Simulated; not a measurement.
## Optical response of a layer of CdH2SO (model structure)

Wanted: the polarisability per area and the absorbance of a CdH2SO (model structure) sheet. The cell was made here by substitution or stacking, whether or not such a phase is known.

Program: an electronic-structure code. Level of theory: DFT, PBE, plane-wave PAW, default files, scalar-relativistic, independent-particle optical response without local fields. Results are calculated unless marked as measured.

Report form: the programs' logs are mostly left out.

**1. The structure**

The cell holds 5 atoms: 1 Cd, 1 S, 1 O and 2 H. Its edges and angles: a = 3.958 Å, b = 3.958 Å, c = 32.897 Å, α = 90.0°, β = 90.0°, γ = 59.1°. The O of the upper face replaced by S in a single layer of CdH2O2. Vacuum lies along c. The height across the vacuum is the one that the program set for its solve, not the one typed.

**2. Relaxation**

The structure was built or cut out here, so it is relaxed before any spectrum is computed.

This step: DFT, PBE, plane-wave PAW, default files, scalar-relativistic, relaxation.

Contents of input.yaml:

```yaml
crystal:
  lattice:
    - [3.9580341, 0.0, 0.0]
    - [2.03087751, 3.3972887, 0.0]
    - [0.0, 0.0, 20.12061827]
  atoms:
    - { symbol: Cd, position: [0.31739198, 0.32824498, 0.5] }
    - { symbol: S, position: [0.0, 0.0, 0.56195334] }
    - { symbol: O, position: [0.64563695, 0.64563695, 0.43804666] }
    - { symbol: H, position: [0.09091684, 0.91059284, 0.61303153] }
    - { symbol: H, position: [0.73504411, 0.55472011, 0.38696847] }
  periodic: [true, true, false]
kpoints:
  mp_grid: { grid: [8, 8, 1] }
scf:
  occupations: { method: fermi_dirac, width: 0.05 }
hamiltonian:
  xc: pbe
  pseudopotentials: { kind: paw }
output:
  forces: true
  stress: true
relax:
  f_tol: 0.02
  max_steps: 50
  cell: {}
```

On the command line:

```console
> dft run input.yaml --threads 4 --pin off --max-ram 8192MiB --backend cpu --events-out ev --progress --plain --runs-dir out
```

Elapsed: 34 s, on 4 threads of AMD EPYC 9R45 (Zen 5), shared host; peak memory 0.9 GiB.

With the open boundary the program solves in a cell lengthened to 32.9 Å along the normal; volumes below are of that cell.

Step by step:

```tsv
step	energy less that of the first step (eV)	largest force component (eV/Å)	volume (Å³)
1	0.0000	12.9579	442.35
2	-1.4720	4.4142	440.49
3	-1.7254	1.6395	437.41
4	-1.8201	0.5173	437.83
5	-1.8280	0.2149	437.38
6	-1.8335	0.0279	437.91
7	-1.8348	0.0351	438.36
8	-1.8408	0.2859	441.08
9	-1.8695	0.1135	436.38
10	-1.8627	0.8153	433.41
11	-1.8808	0.0471	433.55
12	-1.8847	0.2178	430.97
13	-1.8881	0.0101	427.32
14*	-1.8899	0.0103	427.32
15	-1.8904	0.0171	427.33
16*	-1.8904	0.0171	427.33
```

Relaxation steps marked * repeat the geometry before them on a plane-wave basis chosen anew for their cell, so energy and pressure can jump there. Relaxation step 10 was tried and not accepted.

```tsv
cell as run	before	after	change
a (Å)	3.958	4.195	+6.0 %
b (Å)	3.958	3.738	-5.6 %
γ (°)	59.13	55.95	-5.4 %
```

The atoms that moved most (Å, along periodic axes as changes of fractional coordinates times the final cell, across vacuum about the mean position):

```tsv
atom	dx	dy	dz	length
H4	-0.249	-0.445	0.065	0.514
H5	-0.034	0.353	0.095	0.368
Cd1	0.116	-0.016	-0.192	0.225
O3	0.152	0.049	0.039	0.164
S2	0.015	0.059	-0.008	0.061
```

The relaxation ends with a largest force component of 0.017 eV/Å.

**3. Ground state and bands**

First the ground state: is it a metal or has it a gap?

This step: DFT, PBE, plane-wave PAW, default files, scalar-relativistic, ground state.

Contents of input.yaml:

```yaml
crystal:
  lattice:
    - [4.1943787102, -0.0371532998, 0.0]
    - [2.120256848, 3.0781948523, 0.0]
    - [0.0, 0.0, 32.8970570704]
  atoms:
    - { symbol: Cd, position: [0.3476551493, 0.3232776167, 0.2999851271] }
    - { symbol: S, position: [-0.0060824453, 0.019124453, 0.3434741023] }
    - { symbol: O, position: [0.6736100353, 0.6618476571, 0.2691060104] }
    - { symbol: H, position: [0.1045210335, 0.7661988582, 0.3769169247] }
    - { symbol: H, position: [0.6692861072, 0.6687462949, 0.2395769719] }
  periodic: [true, true, false]
kpoints:
  mp_grid: { grid: [8, 9, 1] }
  band_path:
    path:
      - [0.0, 0.0, 0.0]
      - [0.5, 0.0, 0.0]
      - [0.27068317, -0.36493998, 0.0]
      - [0.0, -0.5, 0.0]
      - [-0.27068317, -0.63506002, 0.0]
      - [-0.5, -0.5, 0.0]
      - [0.0, 0.0, 0.0]
    npoints: 10
scf:
  occupations: { method: fermi_dirac, width: 0.05 }
  n_extra_bands: 9
hamiltonian:
  xc: pbe
  pseudopotentials: { kind: paw }
output:
  forces: true
  stress: true
  populations: true
  write_bands: true
  write_density: true
  write_potential: true
  elf: true
  volumetric_format: npy
```

It took 6.6 s on 4 threads; peak memory 0.98 GiB; 25 s of CPU time.

This step gave:

| Quantity | Value |
| --- | --- |
| free energy | -9756.1255 eV |
| Fermi energy | -3.550 eV |
| gap by band count | 1.810 eV |
| electrons | 34 |
| symmetry operations | 1 |
| gap on the path | 1.810 eV |
| least direct gap on the path | 1.810 eV |

There is a gap, 1.81 eV on the path, so no carriers' term is needed. The cell is left with forces up to 0.02 eV/Å after its relaxation.

Electronic bands along the path, in eV, zero at the Fermi level; v1 is the highest filled band, c1 the lowest empty one:

```tsv
point	v4	v3	v2	v1	c1	c2	c3	c4
Γ	-2.53	-2.50	-1.42	-0.93	0.88	2.56	3.17	3.64
halfway	-3.64	-2.71	-2.30	-1.11	1.93	3.34	3.90	4.08
Y	-4.35	-3.13	-2.92	-1.00	2.82	3.99	4.68	5.01
halfway	-4.47	-3.17	-2.83	-1.53	3.10	4.26	4.89	5.38
H	-4.38	-3.45	-2.35	-2.08	3.01	4.54	5.18	6.00
halfway	-3.97	-3.62	-2.47	-1.77	2.59	4.39	4.73	5.73
C	-3.86	-3.43	-2.77	-1.50	2.40	4.05	4.60	5.65
halfway	-3.97	-3.62	-2.47	-1.77	2.59	4.39	4.73	5.73
H1	-4.38	-3.45	-2.35	-2.08	3.01	4.54	5.18	6.00
halfway	-4.50	-3.15	-2.77	-1.52	2.97	4.32	4.87	5.40
X	-4.41	-3.04	-2.92	-0.97	2.70	4.08	4.61	5.02
halfway	-3.68	-2.71	-2.29	-1.07	1.93	3.36	3.88	4.04
Γ	-2.53	-2.50	-1.42	-0.93	0.88	2.56	3.17	3.64
```

Electrostatic potential energy in the ca plane at fractional y = 0.662, with atoms of O and H within 0.2 Å of it. With pseudopotentials it is smooth inside the atoms' cores, unlike the true potential.

Ten even steps from '0' (-18 eV) to '9' (1 eV), each cell a mean:
```
99999999999999999998889999999999999999999999
99999999999888776448999999999999999999999999
99999999998887210003999999999999999999999999
99999999998886000002899999999999999999999999
99999999998887432005999999999999999999999999
99999999999888888678999999999999999999999999
99999999999999999988788899999999999999999999
99999999999999999886567778878999999999999999
99999999999999999875346667525899999999999999
99999999999999999875456767404899999999999999
99999999999999999987677888878899999999999999
```
Atoms in or near the plane, at fractional coordinates: O at (0.27, 0.67), H at (0.24, 0.67).

Valence density in the ca plane at fractional y = 0.662, with atoms of O and H within 0.2 Å of it. It is the smooth field of the valence electrons, not physical close to the nuclei.

Ten steps, logarithmic in the rise over the least value, from '0' (0.0 e/Å³) to '9' (6.2 e/Å³), each cell a mean:
```
00000000000000000000012332222221110000000000
00000000000000000001235664211111000000000000
00000000000000000002467996310000000000000000
00000000000000000002578997310000000000000000
00000000000000000001357885311000000000000000
00000000000000000000134553211111000000000000
00000000000000000000012222222222110000000000
00000000000000000000000123333333332100000000
00000000000000000000000123444444443100000000
00000000000000000000000123444444443100000000
00000000000000000000001122333333332100000000
```
Atoms in or near the plane, at fractional coordinates: O at (0.27, 0.67), H at (0.24, 0.67).

**4. Spectrum**

With the density converged, the vertical transitions are summed over the zone.

This step: DFT, PBE, plane-wave PAW, default files, scalar-relativistic, independent-particle optical response without local fields.

input.yaml, the sections that differ from step 3:

```yaml
kpoints:
  mp_grid: { grid: [8, 9, 1] }
scf:
  occupations: { method: fixed }
output:
  optics:
    e_range: [0, 15]
    de: 0.05
    sigma: 0.15
    nscf_kmesh: { grid: [12, 12, 1] }
    bands: { spectra_wanted_up_to: 15 }
# crystal, hamiltonian: as in step 3
```

Wall time 53 s (4 threads); peak memory 2.8 GiB.

Numbers from this step:

```
static polarisability along x                         : 1.573 Å
onset (0.5 % absorbance, or the direct gap if higher) : 2.190 eV
strongest absorbance peak                             : 8.294 eV
peak absorbance                                       : 9.941 %
least direct gap on the mesh                          : 1.810 eV
bands summed                                          : 93
spectra valid up to                                   : 20.39 eV
program's estimate of the k-sum error in Im epsilon   : 0.05 %
electrons in the f-sum                                : 13.61
```

The absorbance of the free sheet has structure finer than the step of the table below, so its rows give means over 0.5 eV, whole bins alone (the curve runs from 0 to 15 eV). Peaks (eV: height): E ∥ x 5.90: 8.06, 8.30: 9.94, 12.20: 7.17; E ∥ y 5.10: 10.1, 5.75: 8.27, 8.05: 9.45, 9.05: 8.34, 11.60: 7.11.

Table of absorbance of the free sheet by photon energy; means over each step:

```tsv
photon energy (eV)	E ∥ x (%)	E ∥ y (%)
1.0	0	0
1.5	0.0135	3.4e-4
2.0	0.371	0.0367
2.5	0.737	0.420
3.0	0.896	0.511
3.5	2.27	2.11
4.0	3.13	3.17
4.5	2.74	3.66
5.0	4.30	8.11
5.5	6.51	7.22
6.0	7.66	7.94
6.5	7.46	6.96
7.0	6.58	6.81
7.5	6.50	6.19
8.0	8.77	8.81
8.5	9.06	7.23
9.0	7.34	7.55
9.5	6.10	7.08
10.0	5.67	6.79
10.5	5.25	6.39
11.0	6.52	6.52
11.5	6.46	6.54
12.0	6.19	5.71
12.5	5.98	5.73
13.0	4.85	4.42
13.5	4.18	4.24
14.0	4.03	4.24
14.5	3.99	4.10
```

The Im polarisability per area by photon energy; read off at these points:

```tsv
photon energy (eV)	E ∥ x (Å)	E ∥ y (Å)
1.250	0	0
1.500	5.4e-4	1.0e-5
1.750	0.0918	0.00247
2.000	0.323	0.0158
2.250	0.379	0.116
2.500	0.484	0.302
2.750	0.492	0.278
3.000	0.468	0.255
3.250	0.496	0.351
3.500	1.12	1.09
3.700	1.37	1.25
3.750	1.36	1.26
4.000	1.32	1.31
4.250	1.06	1.25
4.500	0.941	1.25
4.750	1.06	1.73
5.000	1.44	3.04
5.100	1.66	3.45
5.250	1.62	2.78
5.500	2.08	1.99
5.750	2.26	2.47
5.850	2.35	2.37
6.000	2.17	2.25
6.250	2.08	2.07
6.500	2.00	1.76
6.750	1.65	1.68
7.000	1.63	1.76
7.250	1.42	1.36
7.500	1.44	1.31
7.750	1.62	1.65
8.000	1.92	2.02
8.050	1.96	2.04
8.250	2.09	1.78
8.300	2.09	1.70
8.500	1.83	1.42
8.750	1.61	1.23
9.000	1.41	1.54
9.250	1.09	1.33
9.500	1.13	1.34
9.750	0.968	1.14
10.000	0.966	1.19
10.250	0.821	1.05
10.500	0.809	0.960
10.750	0.943	1.13
11.000	1.02	0.992
11.250	0.991	0.865
11.500	0.955	1.01
11.750	0.836	0.909
12.000	0.822	0.759
12.200	0.995	0.783
12.250	0.989	0.799
12.500	0.771	0.792
12.750	0.706	0.650
13.000	0.640	0.567
13.250	0.472	0.478
13.500	0.527	0.545
13.750	0.490	0.474
14.000	0.474	0.499
14.250	0.461	0.518
14.500	0.431	0.441
14.750	0.486	0.467
15.000	0.463	0.484
```

Table of Re polarisability per area by photon energy:

```tsv
photon energy (eV)	E ∥ x (Å)	E ∥ y (Å)
0.0	1.57	1.59
0.5	1.59	1.61
1.0	1.65	1.65
1.5	1.79	1.73
2.0	1.95	1.90
2.5	1.90	2.04
3.0	1.92	2.19
3.5	2.35	2.63
4.0	1.56	2.13
4.5	1.64	2.29
5.0	2.04	2.48
5.5	1.81	1.17
6.0	0.763	0.522
6.5	0.363	0.242
7.0	0.348	0.162
7.5	0.534	0.438
8.0	0.478	0.264
8.5	-0.332	-0.287
9.0	-0.558	-3.1e-4
9.5	-0.378	-0.263
10.0	-0.305	-0.356
10.5	-0.106	-0.278
11.0	-0.171	-0.449
11.5	-0.323	-0.295
12.0	-0.216	-0.448
12.5	-0.526	-0.508
13.0	-0.520	-0.500
13.5	-0.343	-0.381
14.0	-0.322	-0.310
14.5	-0.270	-0.340
15.0	-0.288	-0.313
```

**5. Static response with local fields**

A static field by perturbation theory: the induced potential is included, and the Born charges come with it.

This step: DFT, PBE, plane-wave PAW, default files, scalar-relativistic, static field response by perturbation theory with local fields.

input.yaml: that of step 4 with these lines changed.

```diff
@@ -19,8 +19,2 @@
   pseudopotentials: { kind: paw }
-output:
-  optics:
-    e_range: [0, 15]
-    de: 0.05
-    sigma: 0.15
-    nscf_kmesh: { grid: [12, 12, 1] }
-    bands: { spectra_wanted_up_to: 15 }
+dielectric: {}
```

Wall time 27 s (4 threads); peak memory 2.1 GiB.

Read-outs, printed or worked out from the files:

```
static polarisability along x : 1.501 Å
```

Polarisability per area with local fields (Å):

```
 1.50 -0.01  0.00
-0.01  1.45  0.02
 0.00  0.02  0.33
```

Diagonal elements. Born, by row:

```tsv
atom	Z*xx (e)	Z*yy (e)	Z*zz (e)
Cd1	2.624	2.517	0.454
S2	-1.05	-1.206	-0.206
O3	-1.582	-1.523	-0.318
H4	-0.186	0	0.048
H5	0.194	0.212	0.022
```

The principal values of the polarisability per area with local fields are 0.33, 1.45 and 1.50 Å.

**6. Results**

```json
{"gap on the path": "1.81 eV", "least direct gap on the path": "1.81 eV", "static polarisability along x": "1.57 Å", "onset (0.5 % absorbance, or the direct gap if higher)": "2.19 eV", "strongest absorbance peak": "8.29 eV", "peak absorbance": "9.94 %", "static polarisability along x (static response with local fields)": "1.50 Å"}
```

**Reading.** At this level (PBE, independent particles) the CdH2SO sheet has a static in-plane polarisability of 1.57 Å (1.50 Å with local fields) and absorbs 0.5 % of green light at normal incidence (E ∥ x). The gap on the path is direct, 1.81 eV. In the base run the highest peak of the absorbance is 9.9 % of normally incident light, at 8.29 eV (E ∥ x, up to 15 eV). With local fields and the functional's kernel the static response is 1.50 against 1.57 for independent particles (-5 %). In the base spectrum excitons and phonon-assisted transitions are missing, and so are local fields; PBE gaps are as a rule too small, which pulls the onset down and the polarisability up. In the base run ε includes the program's bounded estimate of what the bands above those summed add. In the base run the cell is 32.9 Å high, and the in-plane polarisability is (ε − 1) times that height over 4π; a run in another cell uses its own height.

[Logs are printed without paths, hosts, clocks, repeated set-up lines and the standing remarks that a program may print on its own settings, such as how far it seeks lower states.]

[Hosts, paths, dates, database ids (printed as entryN), source tags and the programs' standing remarks are cut or masked in the printed files.]
